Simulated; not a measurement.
# P_Sn in SnO2 (P4_2/mnm), charge −1, part 2 of 2

Aim: the structure, spin and electronic states of P_Sn in SnO2 (P4_2/mnm) with charge −1. The model is a cell of 72 host atoms with 1 Sn taken out and 1 P put in.

Plane-wave PAW DFT, r2SCAN; relaxation and single points of a defect supercell at fixed charge in a uniform background.

So far: The structure; Relaxation, r2SCAN.

### Step 3. Levels and charges at this geometry

Level of this step: plane-wave PAW DFT, r2SCAN; single point of a charged defect supercell on the structure relaxed with r2SCAN; PAW set soft_1.

Defect states can disperse in a cell of this size, so the energy is taken again at a 2×2×2 shifted mesh, on the relaxed structure. This run also reports how far each state near the gap is spread.

The sampling is now a 2×2×2 shifted mesh.

The input, qm1.point/input.yaml:

```yaml
crystal:
  checkpoint: "../qm1.relax.run"
  host: checkpoint
total_charge: -1
basis:
  ecutwfc: 500
  xc_grid: 2
hamiltonian:
  xc: r2scan
  pseudopotentials: { kind: paw, paw: { folder: soft_1 } }
kpoints:
  mp_grid: { grid: [2, 2, 2], shift: [0.5, 0.5, 0.5] }
scf:
  occupations: { method: fermi_dirac, width: 0.01 }
  max_iter: 100
output:
  forces: true
  eigenvalues: true
  charged_corrections:
    epsilon: [4.6, 4.6, 4.91]
    static_epsilon: [13.48, 13.48, 10.42]
    defect_position: [0.5, 0.5, 0.666667]
  eigenstates: { localisation: true }
  populations: true
  band_densities: [{ bands: [v1, v1] }, { bands: [c1, c1] }]
  write_density: true
  write_potential: true
  volumetric_format: npy
  elf: true
checkpoint:
  read: "../qm1.relax.run"
  write: "../qm1.point.run"
  compress: false
  write_wavefunctions: false
  write_every: 100000
```

Started as:

```console
$ dft run input.yaml --threads 8 --pin off --max-ram 15073MiB --backend cpu --events-out ev --progress --plain --runs-dir out
```

Numbers of over 12 decimals in the logs are rounded to 6 here.

Log:

```text
[...]
crystal.checkpoint: the structure is that of <dir>, a `relax` run, at its step 10: its result, under r2scan at a charge of -1 e; 72 atoms read, 0 with a starting moment; crystal.structure_sha256 for this input is
[...]
Crystal: 72 atoms, lattice volume = 869.415 Å³
Basis set: ecut = 500 eV, 22119 PW (Γ), exchange–correlation on 144×144×144 points (8 copies of the dense FFT grid, shifted against one another)
Bands: 380, of which v1, the nominal top of the filled ones, is band 308 counted from 1 (307 counted from 0)
Symmetry: 1 space group operations
[...]
k-points: 4 of 8 (time reversal used)
[...]
Stability of the state it starts from, as read at its close in the unpolarized treatment: not read negative (Ritz values of 1 − χ₀K, real part plus size of imaginary part, from 1.1 to 1.8, by its mixing steps under no symmetry)
[...]
SCF iter   7: F=-166937.603832 eV  HF=-166937.603832 eV  |F-HF|=9.31e-10  |Δ(HF+E_count)|=   2.90e-8  Δρ=9.34e-7  dr2=6.89e-9  dr2_τ=5.65e-10  ethr=1.62e-11  ⟨swp⟩=10.0  Hψ=9440  notcnv=0
SCF 1 converged in 7 iterations: F = -166937.603832 eV  dr2 = 6.89e-9
[...]
SCF converged after 7 iterations
Free energy (F): -166937.603832 eV
[...]
Internal energy: -166937.603832 eV  (E = F + TS)
E sigma→0 (E₀):  -166937.603832 eV
Fermi energy:    12.076445 eV
[...]
--- Forces (eV/Å), atoms counted from 1 ---
  atom   1  Sn    -0.00394973    -0.00247699     0.00153225
  atom   2  Sn    -0.00349110    -0.00119116    -0.00205069
  [... 15 atoms left out ...]
  atom  18  O     -0.01514501    -0.01370847    -0.02348365
  [... 9 atoms left out ...]
  atom  28  O      0.00322300     0.00961412     0.01755160
  [... 5 atoms left out ...]
  atom  34  O     -0.01441122    -0.00003953    -0.01682094
  atom  35  O      0.01486808     0.00669949     0.03289194
  [... 9 atoms left out ...]
  atom  45  O      0.00996551     0.00399832     0.01545310
  [... 5 atoms left out ...]
  atom  51  O     -0.00243338    -0.01229245    -0.01497668
  [... 4 atoms left out ...]
  atom  56  Sn     0.00615602     0.00617982     0.02031327
  [... 5 atoms left out ...]
  atom  62  Sn    -0.00337237    -0.00730759    -0.02038210
  [... 5 atoms left out ...]
  atom  68  P      0.00404107    -0.00165343     0.00343943
  [... 2 atoms left out ...]
  atom  71  O      0.01617654     0.01703592     0.02420582
  [... 1 atom left out ...]
  max |Σ_I F_I| component: 9.23e-4 eV/Å
[...]
F Makov-Payne    = n/a  (the rows are of the electrons' constant alone; dft place-levels tells what screens the charge)
[...]
--- Band table (eV) ---
[...]
[... further k-points left out ...]
--- Löwdin populations: 72 sites ---
  site symbol       q [e]
     0     Sn     12.1941
     1     Sn     12.1988
  [... 15 atoms left out ...]
    17      O      6.7941
  [... 9 atoms left out ...]
    27      O      6.7877
  [... 5 atoms left out ...]
    33      O      6.7877
    34      O      6.8657
  [... 9 atoms left out ...]
    44      O      6.7877
  [... 5 atoms left out ...]
    50      O      6.7877
  [... 4 atoms left out ...]
    55     Sn     12.2290
  [... 5 atoms left out ...]
    61     Sn     12.2288
  [... 5 atoms left out ...]
    67      P      3.0683
  [... 2 atoms left out ...]
    70      O      6.7941
  [... 1 atom left out ...]
  spilling = 0.005280 (of n_electrons = 616.000000)
--- Band densities, each state counted as filled ---
  window                                       electrons  max residual (eV)  cut levels
  bands: [v1, v1]                               2.000000             2.2e-9           0
  bands: [c1, c1]                               2.000000             4.1e-4           0
```

Run time: 1.8 min. Hardware: 8 threads of Arm Neoverse V1, shared host; peak memory 7.3 GiB.

Reading the cycles: dr2 is the Hartree energy of the density residual (eV), the measure of convergence; HF is the Harris–Foulkes estimate of the energy, which meets the free energy F at convergence.

Under r2SCAN at a 2×2×2 shifted mesh the largest force component on this structure is 0.04 eV/Å.

States next to the filling edge at the first k-point, on the run's own zero (eigenstates.tsv). The participation number counts the atoms that a state is spread over, of 72; bands count from 0.

| spin | band | energy (eV) | occupation | participation | largest share on | share |
| --- | --- | --- | --- | --- | --- | --- |
| both | 302 | 8.227 | 2.00 | 21.0 | O60 | 0.11 |
| both | 303 | 8.248 | 2.00 | 39.5 | O71 | 0.04 |
| both | 304 | 8.274 | 2.00 | 30.4 | O39 | 0.06 |
| both | 305 | 8.469 | 2.00 | 34.0 | O71 | 0.07 |
| both | 306 | 8.742 | 2.00 | 12.3 | O71 | 0.16 |
| both | 307 | 11.380 | 2.00 | 68.6 | Sn56 | 0.02 |
| both | 308 | 12.770 | 0.00 | 38.5 | Sn56 | 0.07 |
| both | 309 | 12.953 | 0.00 | 48.5 | Sn44 | 0.03 |
| both | 310 | 13.122 | 0.00 | 66.4 | Sn67 | 0.03 |
| both | 311 | 13.640 | 0.00 | 56.5 | Sn7 | 0.03 |
| both | 312 | 13.803 | 0.00 | 36.4 | Sn14 | 0.08 |

Under r2SCAN at the first k-point of a 2×2×2 shifted mesh, the highest filled state is spread over 69 of 72 atoms, and the lowest empty one, 1.39 eV above it, is spread over 38 of 72 atoms.

Löwdin populations of the atoms near the centre, and their excess over far atoms of the same element, which can also hold differences between inequivalent host sites (the log counts sites from 0):

| atom | distance from the centre (Å) | electrons | excess |
| --- | --- | --- | --- |
| P68 | 0.00 | 3.068 | - |
| O34 | 1.77 | 6.788 | -0.078 |
| O51 | 1.77 | 6.788 | -0.078 |
| O45 | 1.78 | 6.788 | -0.078 |
| O28 | 1.78 | 6.788 | -0.078 |
| O18 | 1.81 | 6.794 | -0.071 |
| O71 | 1.81 | 6.794 | -0.071 |
| Sn56 | 3.14 | 12.229 | 0.036 |

Smooth density of the highest filled band in the ab plane at fractional z = 0.667, through the centre, with atoms of Sn and O and P within 0.45 Å of it.

Ten even steps from '0' (-0.39 × 1e-2 Å⁻³) to '9' (3.86 × 1e-2 Å⁻³), each cell a mean:
```
012111000111100111110011220
222111001111112211100011122
211111012321111111101132112
111111015841111111111496211
111111112421001111111275111
000001111110000001111111100
001121111100000011111110000
111374111110000124211111111
111364101111111158411111111
211111100111222124210111112
111110000112444311100111121
011110000113312421000011110
012111000012323421000001111
121111001211233211000011111
111111112562111111100133111
111111111662101111111286211
111111111121000001111144110
000011111100000000011111100
001132111111000011111110000
111398211111111126721111111
111255101111111125521011111
221111101111121111110011122
122110001112111111100011221
012211001112100111100111220
```
Columns run along a (9.5 Å), rows up along b (9.5 Å). Atoms in or near the plane, at fractional coordinates: Sn at (0.00, 0.00), O at (0.16, 0.16), O at (0.37, 0.37), Sn at (0.00, 0.50), O at (0.15, 0.65), O at (0.35, 0.85), Sn at (0.50, 0.00), O at (0.65, 0.15), O at (0.85, 0.35), P at (0.50, 0.50), O at (0.63, 0.63), O at (0.84, 0.84).

Smooth density of the lowest empty band in the ab plane at fractional z = 0.667, through the centre, with atoms of Sn and O and P within 0.45 Å of it.

Ten even steps from '_' (-0.85 × 1e-2 Å⁻³) to '@' (3.97 × 1e-2 Å⁻³), each cell a mean:
```
..--==--::....................................::--==::
======--::........::::::::..................::::::--==
==----::::....::----::::..................::==**--::--
::::::::::....::##%%--::..................::++@@==..::
..............::==++--................::::::----::....
..................::................::::::::::........
......::--::......................::::::::::::........
....::==@@**::..................::++==::::::..........
....::::====::......::::::::..::**%%++::..............
..::::::::::......::::--==--::::++++::................
....::............::::==**++--::::::..................
....................::==++::--==--....................
....................::::----++++--::..................
..................::--::::==++==--::............::::..
................::++@@++::::::::::::......::::::::::..
..............::--%%++--....::::::........--%%**--::..
..........::::::::--::....................::****--....
..........::::::::..........................::::......
......::::::::::::................::::::..............
::..::==++==::::................::++@@==........::::::
::::::##@@--::..................::--##==::....::::::--
==--::::--::..................::::::::::....::::--====
::----::........................::..........::::====--
__::==--::..................................::::====..
```
Columns run along a (9.5 Å), rows up along b (9.5 Å). Atoms in or near the plane, at fractional coordinates: Sn at (0.00, 0.00), O at (0.16, 0.16), O at (0.37, 0.37), Sn at (0.00, 0.50), O at (0.15, 0.65), O at (0.35, 0.85), Sn at (0.50, 0.00), O at (0.65, 0.15), O at (0.85, 0.35), P at (0.50, 0.50), O at (0.63, 0.63), O at (0.84, 0.84).

Valence density in the ab plane at fractional z = 0.667, through the centre, with atoms of Sn and O and P within 0.45 Å of it. It is the smooth field of the valence electrons, not physical close to the nuclei.

Ten even steps from '0' (0 e/Å³) to '9' (11 e/Å³), each cell a mean:
```
741000000000376200000000026
210000000000111000000000001
000000002431000000000133100
000000003641000000000266200
000000001220000000000133100
000000000000000000000000000
000110000000000000000000000
001452000000000023100000000
001453000000000146300000000
000111000000000123200000000
420000000000000000000000013
951000000000000000000000027
741000000000000000000000026
210000000111000000000000001
000000001552000000000033100
000000001452000000000156300
000000000110000000000023100
000000000000000000000000000
000111000000000001100000000
000363100000000014410000000
000353100000000025520000000
000111000000000012200000000
420000000000243100000000013
951000000001598300000000027
```
Columns run along a (9.5 Å), rows up along b (9.5 Å). Atoms in or near the plane, at fractional coordinates: Sn at (0.00, 0.00), O at (0.16, 0.16), O at (0.37, 0.37), Sn at (0.00, 0.50), O at (0.15, 0.65), O at (0.35, 0.85), Sn at (0.50, 0.00), O at (0.65, 0.15), O at (0.85, 0.35), P at (0.50, 0.50), O at (0.63, 0.63), O at (0.84, 0.84).

From the caveats of place-levels on the r2SCAN run of this state at a 2×2×2 shifted mesh, each cut to its opening words:

- charge −1: it parts from the run at its places by a charge that spreads by about 4.5 Å along one vector (1.7 Å or more is wide), by its potential at epsilon [4.6, 4.6, [...]
- charge −1: a band-filling correction moves a carrier to the host's band edge, which changes its energy by -1.585 eV
- charge −1: its alignment with the host at atomic sites is doubtful: the mean over the far sites moves by -0.0765 eV from their farther parts to their nearer, more than [...]
- charge −1: its displacements don't fall off away from the defect: farther atoms stand 0.015 Å off the host's places

### Step 4. Outcome

| Item | Value |
| --- | --- |
| charge | −1 |
| total moment | none, the run has no spin polarisation |
| energy gained in the first finished relaxation of this state as set up | 2.64 eV, from the randomly displaced start |
| largest displacement from the ideal sites | 0.30 Å |
| neighbours of P68 | O 1.77, O 1.77, O 1.77, O 1.77, O 1.81, O 1.81 Å |
| move of P68 off its site | 0.00 Å |
| highest filled state at the first k-point | spread over 69 of 72 atoms |
| lowest empty state at the first k-point | 1.39 eV above it, spread over 38 of 72 atoms |

What this shows: At charge −1 the cell relaxes by 2.64 eV from its start (a figure that depends in part on that start) in its first finished relaxation; after the last one (r2SCAN) atoms stand up to 0.30 Å from the ideal sites; at the first k-point the highest filled state is spread over 69 of 72 atoms and the lowest empty one lies 1.39 eV above it. place-levels (r2SCAN) holds charge −1 at 0 μB, and puts (0/−1) at 1.80 eV (with band filling) (no change of the lowest state) above the valence top, with a gap of 1.80 eV. The energy fell by 2.643 eV from the randomly displaced start; against the sites as typed, O34 ends farthest off, by 0.30 Å, once the mean shift is taken out. Against a neutral run at the same places, place-levels reads the difference in charge as wide (4.49 Å where it is widest against the cell, wide from 1.66 Å); the carrier so read can be that of either run. Under r2SCAN at a 2×2×2 shifted mesh, the place-levels run that reads this state adds a band-filling term of -1.59 eV, which it does where it finds carriers beyond a band edge of the host. Keep in mind: r2SCAN makes the gap too small and tends to spread out bound carriers; spin–orbit coupling, which can matter with heavy atoms, is left out.

[Logs are printed without paths, hosts, clocks, repeated set-up lines and the standing remarks that a program may print on its own settings, such as how far it seeks lower states.]

[Hosts, paths, dates, database ids (printed as entryN), source tags and the programs' standing remarks are cut or masked in the printed files.]

[A defect's name tells the site on which it was built; relaxed atoms can leave that site.]

[For some hosts the program warned that the k-mesh of the response run may be too coarse for force constants and the static dielectric constant; such warnings are not shown here.]
